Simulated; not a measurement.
# Angle-resolved view of the (110) face of bcc Na (6-atom slab), part 2 of 2

How far below the vacuum do the levels of the (110) face of bcc Na (6-atom slab) lie, and where along the normal do they sit?

DFT, PBEsol, plane-wave PAW, default files, scalar-relativistic.

So far, work function, upper face (eV): step 2 (relaxation) 2.78.

### 3. Layer-resolved bands, DOS and potential (continued)

Regions along c: top from 19.9 to 25.3 Å, middle from 12.7 to 15.5 Å. The middle region lies between layers and holds no atom.

States with weight above 0.08 nearest the zero at (½,0) of the zone, within the window kept, -3.1 to 3.1 eV (levels that the program groups as degenerate share a row):

```
E (eV)  weight, total  weight, top  weight, middle
  0.72           1.00         0.07            0.23
  0.94           1.00         0.17            0.01
  1.18           1.00         0.06            0.25
  1.42           1.00         0.23            0.27
  1.43           1.00         0.16            0.01
  1.95           1.00         0.23            0.27
  2.03           1.00         0.23            0.06
  2.58           1.00         0.23            0.06
  2.87           1.00         0.20            0.21
```

States with weight above 0.08 nearest the zero at Γ of the zone, within the window kept, -3.1 to 3.1 eV (levels that the program groups as degenerate share a row):

```
E (eV)  weight, total  weight, top  weight, middle
 -3.15           1.00         0.07            0.24
 -2.90           1.00         0.17            0.01
 -2.37           1.00         0.23            0.27
 -1.71           1.00         0.23            0.06
 -0.85           1.00         0.21            0.21
  0.07           1.00         0.25            0.07
  0.84           1.00         0.25            0.12
  2.06           1.00         0.25            0.11
  2.40           1.00         0.13            0.03
```

States with weight above 0.08 nearest the zero at (0,½) of the zone, within the window kept, -3.1 to 3.1 eV (levels that the program groups as degenerate share a row):

```csv
E (eV),"weight, total","weight, top","weight, middle"
-0.07,2.00,0.13,0.47
0.16,2.00,0.33,0.04
0.63,2.00,0.48,0.50
1.41,2.00,0.46,0.15
2.21,2.00,0.42,0.44
```

States with weight above 0.08 nearest the zero at (½,½) of the zone, within the window kept, -3.1 to 3.1 eV (levels that the program groups as degenerate share a row):

| E (eV) | weight, total | weight, top | weight, middle |
| --- | --- | --- | --- |
| -0.07 | 2.00 | 0.13 | 0.47 |
| 0.16 | 2.00 | 0.33 | 0.04 |
| 0.63 | 2.00 | 0.48 | 0.50 |
| 1.41 | 2.00 | 0.46 | 0.15 |
| 2.21 | 2.00 | 0.42 | 0.44 |

The largest force component on a free atom is 0.005 eV/Å, so the atoms are at rest for these settings too. At the Fermi level the DOS is 2.96 states/eV a cell.

### 4. Before relaxation

The unrelaxed cell shows how much of the result comes from relaxation.

The input, input.yaml:

```yaml
crystal:
  lattice:
    - [3.708320779, 0.0, 0.0]
    - [-4.9444277053, 3.4962383595, 0.0]
    - [0.0, 0.0, 28.1391561852]
  atoms:
    - { symbol: Na, position: [1.0, 1.0, 0.769005156] }
    - { symbol: Na, position: [1.0, 0.5, 0.661403093] }
    - { symbol: Na, position: [1.0, 1.0, 0.553801031] }
    - { symbol: Na, position: [1.0, 0.5, 0.446198969] }
    - { symbol: Na, position: [1.0, 1.0, 0.338596907] }
    - { symbol: Na, position: [1.0, 0.5, 0.230994844] }
kpoints:
  mp_grid: { grid: [18, 18, 1] }
scf:
  occupations: { method: fermi_dirac, width: 0.05 }
  n_extra_bands: 14
hamiltonian:
  xc: pbesol
  pseudopotentials: { kind: paw }
output:
  forces: true
  write_potential: true
  volumetric_format: []
  efg: { contact_densities: true }
  dos:
    projected: true
    de: 0.05
    e_range: [-30, 12]
    method: { smearing: { sigma: 0.15, scheme: gaussian } }
  eigenstates:
    kpoints:
      - [0.5, 0.0, 0.0]
      - [0.45833333, 0.0, 0.0]
      - [0.41666667, 0.0, 0.0]
      - [0.375, 0.0, 0.0]
      - [0.33333333, 0.0, 0.0]
      - [0.29166667, 0.0, 0.0]
      # [... 32 more points ...]
      - [0.05, 0.05, 0.0]
      - [0.025, 0.025, 0.0]
    e_range: [-8.0, 4.0]
    unfold:
      supercell_matrix: [[1, 0, 0], [0, 1, 0], [0, 0, 1]]
      layers:
        axis: 3
        edges: [0.088844, 0.284796, 0.446198, 0.553802, 0.715204, 0.911156]
```

Launch:

```console
> dft run input.yaml --threads 4 --pin off --max-ram 10240MiB --backend cpu --events-out ev --progress --plain --runs-dir out
```

Wall time 15 s (4 threads of Intel Xeon Platinum 8488C (Sapphire Rapids), shared host); peak memory 1.4 GiB; 57 s of CPU time.

Numbers from this step:

```
free energy               : -8854.8278 eV
energy at zero smearing   : -8854.8141 eV
smearing term TS          : 0.02750 eV
Fermi energy              : 0.02093 eV
DOS at the Fermi level    : 3.256 states/eV/cell
work function, upper face : 2.827 eV
work function, lower face : 2.827 eV
```

A(k,E), total over k along the path and E. Zero: Fermi level.

Ten even steps from '_' (0.00 eV⁻¹) to '@' (7.05 eV⁻¹), each cell a mean:
```
--==**##--::______::----++--::::____**====--::..____..----==
--**==++..::::::::::----..--++--::::------==::::::::::::==::
++**@@--::__::::::__::========....::::====..__..::::....====
####**......______....======::::..__----==....________..--==
++--::::..::::..::..::--::----....::..**--::..::....::..::--
____..::::........::..::##++::......::==--................++
______--....::::::....::**==::::::::--::--::....::::....::++
______::::....__....::--__::--::::----__::::....____::..::::
______..::::..::....::..____--------______--::..::::..::::__
________--::::..::::::________....________::::::::::::::..__
________..--::..::--::______________________--::....::--____
__________::--------________________________..--------..____
____________::--::____________________________..----..______
____________________________________________________________
____________________________________________________________
____________________________________________________________
____________________________________________________________
____________________________________________________________
____________________________________________________________
____________________________________________________________
____________________________________________________________
____________________________________________________________
```
Columns: k along the path (Å⁻¹) from 0 to 5.53 (not evenly spaced); rows upwards: E (eV) from -7.7 to 3.18.

Peaks of A(k,E) at the labelled points: for each region the eleven nearest the zero at most, each over 6 % of that point's highest, and the highest may be left out; weight and spread sum the levels within three half widths or 0.3 eV, so near peaks share levels. Peaks of the spectral function, the first 40 of 96 rows:

```csv
point,weight on,E (eV),A (1/eV),weight near the peak,rms spread of levels (eV)
"(½,0)",total,0.82,4.679,2,0.116
"(½,0)",total,1.04,5.228,3,0.182
"(½,0)",total,1.26,5.652,4,0.185
"(½,0)",total,1.48,7.511,3,0.111
"(½,0)",total,2,7.243,2,0.033
"(½,0)",total,2.56,4.799,2,0.106
"(½,0)",total,2.76,4.74,2,0.106
"(½,0)",top,0.82,0.351,0.23,0.101
"(½,0)",top,1.04,0.806,0.284,0.14
"(½,0)",top,1.46,1.461,0.457,0.079
"(½,0)",top,2,1.667,0.466,0.033
"(½,0)",top,2.56,1.088,0.432,0.106
"(½,0)",top,2.76,0.966,0.432,0.106
"(½,0)",middle,0.82,1.166,0.298,0.057
"(½,0)",middle,1.26,1.368,0.581,0.112
"(½,0)",middle,1.44,1.288,0.563,0.099
"(½,0)",middle,1.96,1.27,0.331,0.026
"(½,0)",middle,2.58,0.404,0.265,0.09
"(½,0)",middle,2.78,0.87,0.265,0.09
Γ,total,-3.06,4.393,2,0.131
Γ,total,-2.8,4.466,2,0.131
Γ,total,-2.36,4.235,1,0
Γ,total,-1.74,4.104,1,0
Γ,total,-0.96,4.054,1,0
Γ,total,-0.06,4.089,1,0
Γ,total,0.7,4.062,1,0
Γ,total,1.86,4.113,1,0
Γ,total,2.32,4.114,1,0
Γ,top,-3.06,0.306,0.228,0.114
Γ,top,-2.8,0.736,0.228,0.114
Γ,top,-2.36,1.002,0.241,0
Γ,top,-1.74,0.964,0.236,0
Γ,top,-0.96,0.841,0.207,0
Γ,top,-0.06,0.974,0.239,0
Γ,top,0.7,1.001,0.247,0
Γ,top,1.86,1.017,0.25,0
Γ,top,2.32,0.676,0.161,0
Γ,middle,-3.06,1.138,0.299,0.061
Γ,middle,-2.36,1.052,0.259,0
Γ,middle,-1.74,0.277,0.062,0
```

Simulated valence spectra by photon energy, shown to 13 eV, since a deeper line would dwarf them at some energies; the 100 % can be that line's tail at the edge; this run's widths, added to any smearing of the DOS itself: Gaussian 0.45 eV, Lorentzian 0.1 eV. Intensity against binding energy, zero at the Fermi level; values in % of the maximum within 13 eV:

```
binding energy (eV)  21.2 eV  150 eV  1253.6 eV  1486.7 eV  5414.7 eV
               -1.0     1.20    2.47       1.41       1.38       1.26
               -0.5     4.22    5.49       4.39       4.36       4.25
                0.0     55.0    55.5       54.3       54.3       54.2
                0.5     99.4    99.4       99.1       99.1       99.1
                1.0     90.0    90.1       91.4       91.5       92.0
                1.5     76.8    76.7       79.4       79.6       80.6
                2.0     57.9    56.6       62.1       62.4       64.1
                2.5     36.9    34.8       42.1       42.6       44.8
                3.0     12.6    12.3       16.1       16.3       17.8
                3.5     1.65    3.33       2.28       2.26       2.25
                4.0    0.629    2.57       1.01      0.965      0.806
                4.5    0.397    2.46      0.759      0.713      0.529
                5.0    0.280    2.46      0.647      0.598      0.398
                5.5    0.211    2.51      0.590      0.537      0.324
                6.0    0.165    2.59      0.560      0.504      0.277
                6.5    0.133    2.69      0.547      0.487      0.247
                7.0    0.110    2.81      0.545      0.482      0.227
                7.5   0.0921    2.95      0.552      0.485      0.214
                8.0   0.0785    3.11      0.565      0.493      0.206
                8.5   0.0678    3.28      0.583      0.507      0.202
                9.0   0.0591    3.48      0.606      0.526      0.200
                9.5   0.0520    3.70      0.635      0.549      0.202
               10.0   0.0462    3.94      0.668      0.576      0.205
               10.5   0.0412    4.21      0.707      0.608      0.211
               11.0   0.0371    4.50      0.751      0.645      0.218
               11.5        -    4.84      0.801      0.687      0.228
               12.0        -    5.21      0.858      0.735      0.240
               12.5        -    5.63      0.923      0.790      0.254
```

The planar mean, electrostatic potential oscillates, so the rows of the table below give means over windows of 3 Å about each position, cut where the curve ends. Its maxima inside the range that stand out by 2 % of the span (Å: eV): 8.1: 1.95, 11.0: 1.95, 14.1: 1.96, 17.1: 1.95, 20.1: 1.95. Its minima: 6.4: -5.86, 9.5: -5.79, 12.6: -5.73, 15.5: -5.73, 18.6: -5.79, 21.7: -5.86.

From the Fermi level. Table of planar mean, electrostatic potential by z; means over each step:

z (Å), planar mean, electrostatic potential (eV) and a bar from the least value:
```
     1.50       2.82 ##############################
     4.50       1.92 ######################
     7.50      -0.78 
    10.50      -0.72 
    13.50      -0.73 
    16.50      -0.73 
    19.50      -0.74 
    22.50      -0.58 ##
    25.50       2.79 ##############################
```

Spectra as before, but with a recipe of its own (widths, and in some runs the light), which changes peak heights and what is resolved: Gaussian 0.45 eV, Lorentzian 0.1 eV plus 0 times the binding energy, unpolarised light, analyser at 54.7°, emission 75° from the normal, Fermi edge at 20 K; some photon energies differ too.

Levels are drawn here with a half width of 0.08 eV, so heights of A(k,E) don't compare between steps with other widths.

The two runs compared:

```csv
quantity,this run,base run,difference
"work function, upper face (eV)",2.8273,2.7778,0.0495
"work function, lower face (eV)",2.8273,2.7778,0.0495
DOS at the Fermi level (states/eV/cell),3.2563,2.9571,0.299
```

One result that differs is the work function, upper face, 2.83 eV against 2.78 eV.

### 5. Other settings

This step: DFT, PBEsol, plane-wave PAW, default files, scalar-relativistic; changed: basis.ecutwfc = "550 eV", basis.ecutrho_ratio = 4, basis.xc_grid = 3.

Some settings are changed to see whether the read-outs move.

The input, input.yaml:

```yaml
crystal:
  lattice:
    - [3.708320779, 0.0, 0.0]
    - [-4.9444277053, 3.4962383595, 0.0]
    - [0.0, 0.0, 28.1391561852]
  atoms:
    - { symbol: Na, position: [1.0, 1.0, 0.7557647094] }
    - { symbol: Na, position: [1.0, 0.5, 0.6557317095] }
    - { symbol: Na, position: [1.0, 1.0, 0.553801031] }
    - { symbol: Na, position: [1.0, 0.5, 0.446198969] }
    - { symbol: Na, position: [1.0, 1.0, 0.3442682905] }
    - { symbol: Na, position: [1.0, 0.5, 0.2442352906] }
kpoints:
  mp_grid: { grid: [18, 18, 1] }
scf:
  occupations: { method: fermi_dirac, width: 0.05 }
  n_extra_bands: 13
hamiltonian:
  xc: pbesol
  pseudopotentials: { kind: paw }
output:
  forces: true
  write_potential: true
  volumetric_format: []
  dos:
    projected: true
    de: 0.05
    e_range: [-30, 12]
    method: { smearing: { sigma: 0.15, scheme: gaussian } }
basis:
  ecutwfc: "550 eV"
  ecutrho_ratio: 4
  xc_grid: 3
```

It took 21 s on 4 threads; peak memory 2.1 GiB; 81 s of CPU time.

Numbers from this step:

| Item | Value |
| --- | --- |
| free energy | -8854.8520 eV |
| energy at zero smearing | -8854.8398 eV |
| smearing term TS | 0.02438 eV |
| Fermi energy | 0.03193 eV |
| DOS at the Fermi level | 2.957 states/eV/cell |
| work function, upper face | 2.778 eV |
| work function, lower face | 2.778 eV |

Side by side:

```
                               quantity  this run  base run  difference
         work function, upper face (eV)    2.7777    2.7778     -1.0e-4
         work function, lower face (eV)    2.7777    2.7778     -1.0e-4
DOS at the Fermi level (states/eV/cell)    2.9572    2.9571      1.0e-4
```

The work function move by 0.00 eV at most against the base run, so this change doesn't matter for them.

### 6. What came out

```yaml
work_function: 2.78 eV
```

The Fermi level of the (110) face of bcc Na (6-atom slab) lies 2.78 eV below the vacuum. These regions are too coarse for a count of the upper face's surface states. At 21.2 eV the valence spectrum has its highest listed peak within 10.8 eV at 0.6 eV (Na 3s). At 1486.7 eV the valence spectrum has its highest listed peak within 13 eV at 0.6 eV (Na 3s), and the deeper Na 2p line at 24.9 eV is higher still (without the spin–orbit splitting that a measurement shows). The shell named is the one with most of the intensity, cross sections included, not always the one with most states there. In the main run, from 1486.7 eV towards hard X-rays the Na 3s share grows by 27 points, as its cross section falls more slowly with photon energy than those of the shells it gains on. With the starting positions, the work function moves from 2.78 to 2.83 eV. Small or evenly spaced maxima in the DOS and spectra can be ripples of the k-mesh or the slab's few quantum-well levels.

[Logs are printed without paths, hosts, clocks, repeated set-up lines and the standing remarks that a program may print on its own settings, such as how far it seeks lower states.]

[Hosts, paths, dates, database ids (printed as entryN), source tags and the programs' standing remarks are cut or masked in the printed files.]

[Maps of the electrostatic potential energy from the program leave out the sawtooth potential of an applied field or a dipole correction, so their vacuum need not be flat; work functions include it.]
